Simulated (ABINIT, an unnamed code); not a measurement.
# Quasiparticle gap of BN (P6_3mc) in ABINIT, part 2 of 3

How does a plane-wave GW calculation on BN (P6_3mc) run from the first input to the gap?

ABINIT 10.8.3.22 (patched build); PBEsol and many-body steps on it, plane waves. Known limits of the many-body steps: not at the basis limit; coarse k mesh.

So far. Step 2 (Ground state): The gap is indirect, with the least direct gap 3.28 eV higher.

The database entry behind the starting cell has ideal inner coordinates that were not refined, so it need not match the best structure at ambient conditions.

## (3) Bands along the symmetry lines

Level of this step: DFT, PBEsol, plane waves, norm-conserving pseudopotentials (ABINIT).

Levels along a band path, at the cheap level, show where the edges lie and whether the meshes to come will hold them.

Input file run.abi:

```
acell 3*1.0 Angstrom
rprim 
  2.536000000002 -0.000000000000 0.000000000000
  -1.268000000000 2.196240423999 0.000000000000
  0.000000000000 0.000000000000 4.199000000000
ntypat 2
znucl 5 7
natom 4
typat 1 1 2 2
xred 
  0.666666666667 0.333333333333 0.000000000000
  0.333333333333 0.666666666667 0.500000000000
  0.666666666667 0.333333333333 0.375000000000
  0.333333333333 0.666666666667 0.875000000000
pp_dirpath "pseudos"
pseudos "B.upf, N.upf"
ecut 36
iscf -2
irdden 1
kptopt 0
nkpt 75
kpt 
  0.00000000 0.00000000 0.00000000
  0.06250000 0.00000000 0.00000000
  0.12500000 0.00000000 0.00000000
  0.18750000 0.00000000 0.00000000
  0.25000000 0.00000000 0.00000000
  0.31250000 0.00000000 0.00000000
  0.37500000 0.00000000 0.00000000
  0.43750000 0.00000000 0.00000000
  0.50000000 0.00000000 0.00000000
  0.47916667 0.04166667 0.00000000
  0.45833333 0.08333333 0.00000000
  0.43750000 0.12500000 0.00000000
  0.41666666 0.16666666 0.00000000
  0.39583333 0.20833333 0.00000000
  0.37500000 0.25000000 0.00000000
  0.35416666 0.29166666 0.00000000
  0.33333333 0.33333333 0.00000000
  0.29166666 0.29166666 0.00000000
  0.25000000 0.25000000 0.00000000
  0.20833333 0.20833333 0.00000000
  0.16666666 0.16666666 0.00000000
  0.12500000 0.12500000 0.00000000
  0.08333333 0.08333333 0.00000000
  0.04166667 0.04166667 0.00000000
  0.00000000 0.00000000 0.00000000
  0.00000000 0.00000000 0.06250000
  0.00000000 0.00000000 0.12500000
  0.00000000 0.00000000 0.18750000
  0.00000000 0.00000000 0.25000000
  0.00000000 0.00000000 0.31250000
  0.00000000 0.00000000 0.37500000
  0.00000000 0.00000000 0.43750000
  0.00000000 0.00000000 0.50000000
  0.06250000 0.00000000 0.50000000
  0.12500000 0.00000000 0.50000000
  0.18750000 0.00000000 0.50000000
  0.25000000 0.00000000 0.50000000
  0.31250000 0.00000000 0.50000000
  0.37500000 0.00000000 0.50000000
  0.43750000 0.00000000 0.50000000
  0.50000000 0.00000000 0.50000000
  0.47916667 0.04166667 0.50000000
  0.45833333 0.08333333 0.50000000
  0.43750000 0.12500000 0.50000000
  0.41666666 0.16666666 0.50000000
  0.39583333 0.20833333 0.50000000
  0.37500000 0.25000000 0.50000000
  0.35416666 0.29166666 0.50000000
  0.33333333 0.33333333 0.50000000
  0.29166666 0.29166666 0.50000000
  0.25000000 0.25000000 0.50000000
  0.20833333 0.20833333 0.50000000
  0.16666666 0.16666666 0.50000000
  0.12500000 0.12500000 0.50000000
  0.08333333 0.08333333 0.50000000
  0.04166667 0.04166667 0.50000000
  0.00000000 0.00000000 0.50000000
  0.50000000 0.00000000 0.50000000
  0.50000000 0.00000000 0.43750000
  0.50000000 0.00000000 0.37500000
  0.50000000 0.00000000 0.31250000
  0.50000000 0.00000000 0.25000000
  0.50000000 0.00000000 0.18750000
  0.50000000 0.00000000 0.12500000
  0.50000000 0.00000000 0.06250000
  0.50000000 0.00000000 0.00000000
  0.33333333 0.33333333 0.50000000
  0.33333333 0.33333333 0.43750000
  0.33333333 0.33333333 0.37500000
  0.33333333 0.33333333 0.31250000
  0.33333333 0.33333333 0.25000000
  0.33333333 0.33333333 0.18750000
  0.33333333 0.33333333 0.12500000
  0.33333333 0.33333333 0.06250000
  0.33333333 0.33333333 0.00000000
istwfk *1
nband 15
nbdbuf 2
tolwfr 1e-08
nstep 40
prtwf 0
prtvol 0
indata_prefix "in"
outdata_prefix "out"
tmpdata_prefix "tmp"
```

Command:

```bash
$ abinit run.abi > log
```

Numbers of over 12 decimals in the logs are rounded to 6 here.

Log:

```text
.Version 10.8.3.22 of ABINIT. v10.8.2 released Aug 2026.

 Symmetries : space group P6_3 m c (#186); Bravais hP (primitive hexag.)
[... echo of the input left out ...]
== DATASET  1 ==================================================================
-   mpi_nproc: 1, omp_nthreads: -1 (-1 if OMP is not activated)

--- !DatasetInfo
iteration_state: {dtset: 1, }
dimensions: {natom: 4, nkpt: 75, mband: 15, nsppol: 1, nspinor: 1, nspden: 1, mpw: 1677, }
cutoff_energies: {ecut:  36.0, pawecutdg:  -1.0, }
electrons: {nelect:   1.60000000E+01, charge:   0.00000000E+00, occopt:   1.00000000E+00, tsmear:   1.00000000E-02, }

 Real(R)+Recip(G) space primitive vectors, cartesian coordinates (Bohr,Bohr^-1):
 R(1)=  4.7923455  0.0000000  0.0000000  G(1)=  0.2086661  0.1204734  0.0000000
 R(2)= -2.3961727  4.1502929  0.0000000  G(2)=  0.0000000  0.2409468  0.0000000
 R(3)=  0.0000000  0.0000000  7.9349600  G(3)=  0.0000000  0.0000000  0.1260246
 Unit cell volume ucvol=  1.5782348E+02 bohr^3
 Angles (23,13,12)=  9.00000000E+01  9.00000000E+01  1.20000000E+02 degrees

 getcut: wavevector=  0.0000  0.0000  0.0000  ngfft=  27  27  45
         ecut(hartree)=     36.000   => boxcut(ratio)=   2.01065

--- Pseudopotential description ------------------------------------------------
- B Generated using ONCVPSP code by D. R. Hamann
-  5.00000   3.00000  180301                  znucl, zion, pspdat
12 -116133 1 -1 1534                          pspcod,pspxc,lmax,lloc,mmax
     nproj     2     2
  pspatm : epsatm=    3.20154509
         --- l  ekb(1:nproj) -->
             0    8.466603    1.247630
             1   -3.609180   -0.822621
 pspatm: atomic psp has been read  and splines computed

- N Generated using ONCVPSP code by D. R. Hamann
-  7.00000   5.00000  180301                  znucl, zion, pspdat
12 -116133 1 -1 1058                          pspcod,pspxc,lmax,lloc,mmax
     nproj     2     2
  pspatm : epsatm=    5.26508482
         --- l  ekb(1:nproj) -->
             0    7.464189    0.625868
[...]
pspatm: atomic psp has been read  and splines computed

--------------------------------------------------------------------------------

================================================================================
 prteigrs : about to open file out_EIG
 Non-SCF case, kpt    1 (  0.00000  0.00000  0.00000), residuals and eigenvalues=
  7.33E-09  2.02E-09  7.03E-09  2.44E-09  7.04E-09  3.08E-09  3.02E-09  4.31E-09
  5.14E-09  8.00E-09  2.36E-09  5.59E-09  8.42E-09  9.22E-09  7.32E-07
 -4.4125E-01 -2.8497E-01 -9.4657E-02  2.3440E-01  2.3440E-01  3.0390E-01
  3.1318E-01  3.1318E-01  6.2356E-01  6.2356E-01  6.2966E-01  6.6947E-01
[...]
Non-SCF case, kpt    2 (  0.06250  0.00000  0.00000), residuals and eigenvalues=
  2.48E-09  6.79E-09  7.99E-09  8.41E-09  4.77E-09  5.46E-09  3.51E-09  6.97E-09
[...]
Non-SCF case, kpt   74 (  0.33333  0.33333  0.06250), residuals and eigenvalues=
[...]
Non-SCF case, kpt   75 (  0.33333  0.33333  0.00000), residuals and eigenvalues=
[...]
-2.4143E-01 -2.4143E-01 -3.3614E-02  4.6253E-02  4.6253E-02  1.0858E-01
  1.1147E-01  1.1147E-01  4.9844E-01  8.1102E-01  8.1102E-01  8.2104E-01
[...]
--- !ResultsGS
iteration_state: {dtset: 1, }
comment   : Summary of ground state results
lattice_vectors:
- [  4.7923455,  -0.0000000,   0.0000000, ]
- [ -2.3961727,   4.1502929,   0.0000000, ]
- [  0.0000000,   0.0000000,   7.9349600, ]
lattice_lengths: [   4.79235,    4.79235,    7.93496, ]
lattice_angles: [ 90.000,  90.000, 120.000, ] # degrees, (23, 13, 12)
lattice_volume:   1.5782348E+02
convergence: {deltae:  0.000E+00, res2:  0.000E+00, residm:  9.999E-09, diffor:  0.000E+00, }
etotal    :  -2.67412940E+01
entropy   :   0.00000000E+00
fermie    :   3.13182380E-01
cartesian_stress_tensor: null
pressure_GPa: null
xred      :
- [  6.6667E-01,   3.3333E-01,  -1.9429E-16,  B]
- [  3.3333E-01,   6.6667E-01,   5.0000E-01,  B]
- [  6.6667E-01,   3.3333E-01,   3.7500E-01,  N]
- [  3.3333E-01,   6.6667E-01,   8.7500E-01,  N]
cartesian_forces: null
force_length_stats: {min: null, max: null, mean: null, }

 Integrated electronic density in atomic spheres:
 ------------------------------------------------
 Atom  Sphere_radius  Integrated_density
[...]
================================================================================

 ----iterations are completed or convergence reached----

 Mean square residual over all n,k,spin=   54.245E-10; max=  99.987E-10
 reduced coordinates (array xred) for    4 atoms
[...]
0.666666666667      0.333333333333      0.375000000000
       0.333333333333      0.666666666667      0.875000000000

 cartesian coordinates (angstrom) at end:
    1      1.268000     0.732080    -0.000000
    2      6.7e-13     1.464160     2.099500
    3      1.268000     0.732080     1.574625
    4      6.7e-13     1.464160     3.674125
 length scales=  1.889726125908  1.889726125908  1.889726125908 bohr
              =  1.000000000000  1.000000000000  1.000000000000 angstroms
 prteigrs : about to open file out_EIG
 Eigenvalues (hartree) for nkpt=  75  k points:
 kpt#   1, nband= 15, wtk=  1.00000, kpt=  0.0000  0.0000  0.0000 (reduced coord)
[...]
kpt#   2, nband= 15, wtk=  1.00000, kpt=  0.0625  0.0000  0.0000 (reduced coord)
[...]
kpt#   3, nband= 15, wtk=  1.00000, kpt=  0.1250  0.0000  0.0000 (reduced coord)
[...]
kpt#  74, nband= 15, wtk=  1.00000, kpt=  0.3333  0.3333  0.0625 (reduced coord)
  -0.24122   -0.24122   -0.03268    0.04166    0.04166    0.10631    0.11696    0.11696
   0.50248    0.79840    0.79840    0.81958    0.84816    0.84818    0.88362
 kpt#  75, nband= 15, wtk=  1.00000, kpt=  0.3333  0.3333  0.0000 (reduced coord)
  -0.24143   -0.24143   -0.03361    0.04625    0.04625    0.10858    0.11147    0.11147
   0.49844    0.81102    0.81102    0.82104    0.84786    0.84787    0.87490

== END DATASET(S) ==============================================================
================================================================================

 -outvars: echo values of variables after computation  --------
            nband          15
             nkpt          75
          spgroup         186
 [... the other variables as echoed above ...]

 Calculation completed.
```

Numbers from this step:

- gap: 5.041 eV
- k of the valence top: 0, 0, 0
- k of the conduction bottom: 0.3333, 0.3333, 0
- least direct gap: 8.317 eV

The gap is 5.041 eV, as in the run before at this level.

Electronic bands along the path, in eV, zero at the top of the highest filled band; v1 is the highest filled band, c1 the lowest empty one:

```csv
point,v4,v3,v2,v1,c1,c2,c3,c4
Γ,-2.14,-0.25,0.00,0.00,8.45,8.45,8.61,9.70
halfway,-3.87,-3.79,-1.62,-1.17,7.31,9.39,10.20,11.09
M,-6.99,-5.06,-4.50,-2.15,6.70,7.91,10.70,11.57
halfway,-6.64,-6.55,-4.68,-3.66,6.27,9.38,11.79,13.23
K,-7.26,-5.57,-5.49,-5.49,5.04,13.55,13.55,13.82
halfway,-5.77,-3.66,-2.23,-1.97,8.38,8.96,10.36,11.65
Γ,-2.14,-0.25,0.00,0.00,8.45,8.45,8.61,9.70
halfway,-1.88,-1.88,-0.38,-0.38,8.88,8.88,9.26,9.67
A,-1.19,-1.19,-1.19,-1.19,9.60,9.60,10.01,10.01
halfway,-4.15,-4.15,-2.71,-2.71,7.92,7.92,11.35,11.35
L,-3.83,-3.83,-3.61,-3.61,6.55,6.55,10.08,10.08
halfway,-5.84,-5.84,-3.23,-3.23,7.97,7.97,11.00,11.00
H,-7.91,-7.91,-3.07,-3.07,9.37,9.37,10.11,10.11
halfway,-4.39,-4.39,-3.52,-3.52,8.86,8.86,10.82,10.82
A,-1.19,-1.19,-1.19,-1.19,9.60,9.60,10.01,10.01
jump to L,-3.83,-3.83,-3.61,-3.61,6.55,6.55,10.08,10.08
halfway,-5.55,-4.73,-3.56,-2.72,6.79,6.83,11.07,11.82
M,-6.99,-5.06,-4.50,-2.15,6.70,7.91,10.70,11.57
jump to H,-7.91,-7.91,-3.07,-3.07,9.37,9.37,10.11,10.11
halfway,-8.31,-6.41,-4.10,-4.10,6.64,10.97,10.97,13.04
K,-7.26,-5.57,-5.49,-5.49,5.04,13.55,13.55,13.82
```

## (4) Empty states on the mesh, 3×3×2 mesh, 49 bands

The sums over transitions need many empty states on a uniform mesh; this step solves for them.

Input file run.abi:

```
acell 3*1.0 Angstrom
rprim 
  2.536000000002 -0.000000000000 0.000000000000
  -1.268000000000 2.196240423999 0.000000000000
  0.000000000000 0.000000000000 4.199000000000
ntypat 2
znucl 5 7
natom 4
typat 1 1 2 2
xred 
  0.666666666667 0.333333333333 0.000000000000
  0.333333333333 0.666666666667 0.500000000000
  0.666666666667 0.333333333333 0.375000000000
  0.333333333333 0.666666666667 0.875000000000
pp_dirpath "pseudos"
pseudos "B.upf, N.upf"
ecut 36
ngkpt 3 3 2
nshiftk 1
shiftk 0 0 0
kptopt 1
chksymbreak 0
iscf -2
irdden 1
istwfk *1
nband 49
nbdbuf 4
tolwfr 1e-09
nstep 60
prtvol 0
indata_prefix "in"
outdata_prefix "out"
tmpdata_prefix "tmp"
```

Command:

```bash
$ abinit run.abi > log
```

Log:

```text
.Version 10.8.3.22 of ABINIT. v10.8.2 released Aug 2026.

 Symmetries : space group P6_3 m c (#186); Bravais hP (primitive hexag.)
[... echo of the input left out ...]
== DATASET  1 ==================================================================
-   mpi_nproc: 1, omp_nthreads: -1 (-1 if OMP is not activated)

--- !DatasetInfo
iteration_state: {dtset: 1, }
dimensions: {natom: 4, nkpt: 6, mband: 49, nsppol: 1, nspinor: 1, nspden: 1, mpw: 1677, }
cutoff_energies: {ecut:  36.0, pawecutdg:  -1.0, }
electrons: {nelect:   1.60000000E+01, charge:   0.00000000E+00, occopt:   1.00000000E+00, tsmear:   1.00000000E-02, }

 Real(R)+Recip(G) space primitive vectors, cartesian coordinates (Bohr,Bohr^-1):
 R(1)=  4.7923455  0.0000000  0.0000000  G(1)=  0.2086661  0.1204734  0.0000000
 R(2)= -2.3961727  4.1502929  0.0000000  G(2)=  0.0000000  0.2409468  0.0000000
 R(3)=  0.0000000  0.0000000  7.9349600  G(3)=  0.0000000  0.0000000  0.1260246
 Unit cell volume ucvol=  1.5782348E+02 bohr^3
 Angles (23,13,12)=  9.00000000E+01  9.00000000E+01  1.20000000E+02 degrees

 getcut: wavevector=  0.0000  0.0000  0.0000  ngfft=  27  27  45
         ecut(hartree)=     36.000   => boxcut(ratio)=   2.01065

--- Pseudopotential description ------------------------------------------------
- B Generated using ONCVPSP code by D. R. Hamann
-  5.00000   3.00000  180301                  znucl, zion, pspdat
12 -116133 1 -1 1534                          pspcod,pspxc,lmax,lloc,mmax
     nproj     2     2
  pspatm : epsatm=    3.20154509
         --- l  ekb(1:nproj) -->
             0    8.466603    1.247630
             1   -3.609180   -0.822621
 pspatm: atomic psp has been read  and splines computed

- N Generated using ONCVPSP code by D. R. Hamann
-  7.00000   5.00000  180301                  znucl, zion, pspdat
12 -116133 1 -1 1058                          pspcod,pspxc,lmax,lloc,mmax
     nproj     2     2
  pspatm : epsatm=    5.26508482
         --- l  ekb(1:nproj) -->
             0    7.464189    0.625868
[...]
pspatm: atomic psp has been read  and splines computed

--------------------------------------------------------------------------------

================================================================================
 prteigrs : about to open file out_EIG
 Non-SCF case, kpt    1 (  0.00000  0.00000  0.00000), residuals and eigenvalues=
  1.92E-11  3.23E-11  7.29E-11  1.39E-10  2.15E-10  2.08E-10  1.24E-10  2.36E-10
  7.50E-11  1.79E-10  7.87E-11  7.07E-11  9.99E-11  9.62E-11  1.12E-10  1.81E-10
  9.67E-10  1.06E-10  1.86E-10  3.63E-10  1.15E-10  1.14E-10  1.51E-10  2.85E-10
[...]
1.02E-08
 -4.4125E-01 -2.8497E-01 -9.4657E-02  2.3440E-01  2.3440E-01  3.0390E-01
  3.1318E-01  3.1318E-01  6.2356E-01  6.2356E-01  6.2966E-01  6.6947E-01
  7.1368E-01  7.5417E-01  7.5417E-01  9.0747E-01  1.1063E+00  1.1111E+00
[...]
2.3743E+00  2.3743E+00  2.4723E+00  2.4857E+00  2.4857E+00  2.6417E+00
  2.8743E+00  2.8743E+00  2.8799E+00  3.0343E+00  3.0345E+00  3.0897E+00
  3.0938E+00
 prteigrs : prtvol=0 or 1, do not print more k-points.

--- !ResultsGS
iteration_state: {dtset: 1, }
comment   : Summary of ground state results
lattice_vectors:
- [  4.7923455,  -0.0000000,   0.0000000, ]
- [ -2.3961727,   4.1502929,   0.0000000, ]
- [  0.0000000,   0.0000000,   7.9349600, ]
lattice_lengths: [   4.79235,    4.79235,    7.93496, ]
lattice_angles: [ 90.000,  90.000, 120.000, ] # degrees, (23, 13, 12)
lattice_volume:   1.5782348E+02
convergence: {deltae:  0.000E+00, res2:  0.000E+00, residm:  9.853E-10, diffor:  0.000E+00, }
etotal    :  -2.67412940E+01
entropy   :   0.00000000E+00
fermie    :   3.13182380E-01
cartesian_stress_tensor: null
pressure_GPa: null
xred      :
- [  6.6667E-01,   3.3333E-01,  -1.9429E-16,  B]
- [  3.3333E-01,   6.6667E-01,   5.0000E-01,  B]
- [  6.6667E-01,   3.3333E-01,   3.7500E-01,  N]
- [  3.3333E-01,   6.6667E-01,   8.7500E-01,  N]
cartesian_forces: null
force_length_stats: {min: null, max: null, mean: null, }

 Integrated electronic density in atomic spheres:
 ------------------------------------------------
 Atom  Sphere_radius  Integrated_density
[...]
================================================================================

 ----iterations are completed or convergence reached----

 Mean square residual over all n,k,spin=   42.699E-11; max=  98.531E-11
 reduced coordinates (array xred) for    4 atoms
[...]
0.666666666667      0.333333333333      0.375000000000
       0.333333333333      0.666666666667      0.875000000000

 cartesian coordinates (angstrom) at end:
    1      1.268000     0.732080    -0.000000
    2      6.7e-13     1.464160     2.099500
    3      1.268000     0.732080     1.574625
    4      6.7e-13     1.464160     3.674125
 length scales=  1.889726125908  1.889726125908  1.889726125908 bohr
              =  1.000000000000  1.000000000000  1.000000000000 angstroms
 prteigrs : about to open file out_EIG
 Eigenvalues (hartree) for nkpt=   6  k points:
 kpt#   1, nband= 49, wtk=  0.05556, kpt=  0.0000  0.0000  0.0000 (reduced coord)
[...]
2.03670    2.03670    2.18134    2.33836    2.37426    2.37426    2.47227    2.48568
   2.48568    2.64172    2.87426    2.87426    2.87988    3.03429    3.03452    3.08974
   3.09382
 prteigrs : prtvol=0 or 1, do not print more k-points.

== END DATASET(S) ==============================================================
================================================================================

 -outvars: echo values of variables after computation  --------
            nband          49
             nkpt           6
          spgroup         186
 [... the other variables as echoed above ...]

 Calculation completed.
```

Hardware: 1 MPI rank.

Numbers from this step:

```yaml
gap: 5.041 eV
k_of_the_valence_top: 0, 0, 0
k_of_the_conduction_bottom: 0.3333, 0.3333, 0
least_direct_gap: 8.446 eV
k_points_computed: 6
lowest_point_of_the_top_converged_band_above_the_valence_top: 63.4194 eV
```

On this mesh the gap is 5.041 eV.

(Part 2 of 3 ends here.)

[Paths, hosts, dates, memory and timing lines, banners, echoed tables and standing remarks are left out of the program output.]

[Logs are printed without paths, hosts, clocks, repeated set-up lines and the standing remarks that a program may print on its own settings, such as how far it seeks lower states.]

[Runs of the session that timed out or met a known fault of the program may be left out.]

[Hosts, paths, dates, database ids (printed as entryN), source tags and the programs' standing remarks are cut or masked in the printed files.]

[G0W0 gaps are taken among the corrected bands and points alone; a level outside them can change the order at an edge.]

[Where the unnamed code stands beside ABINIT at settings called matched, ABINIT's density can come from a denser mesh and the files from another edition; pairs whose starting gaps differed by over 0.03 eV were left out, so agreement reads better than it is.]
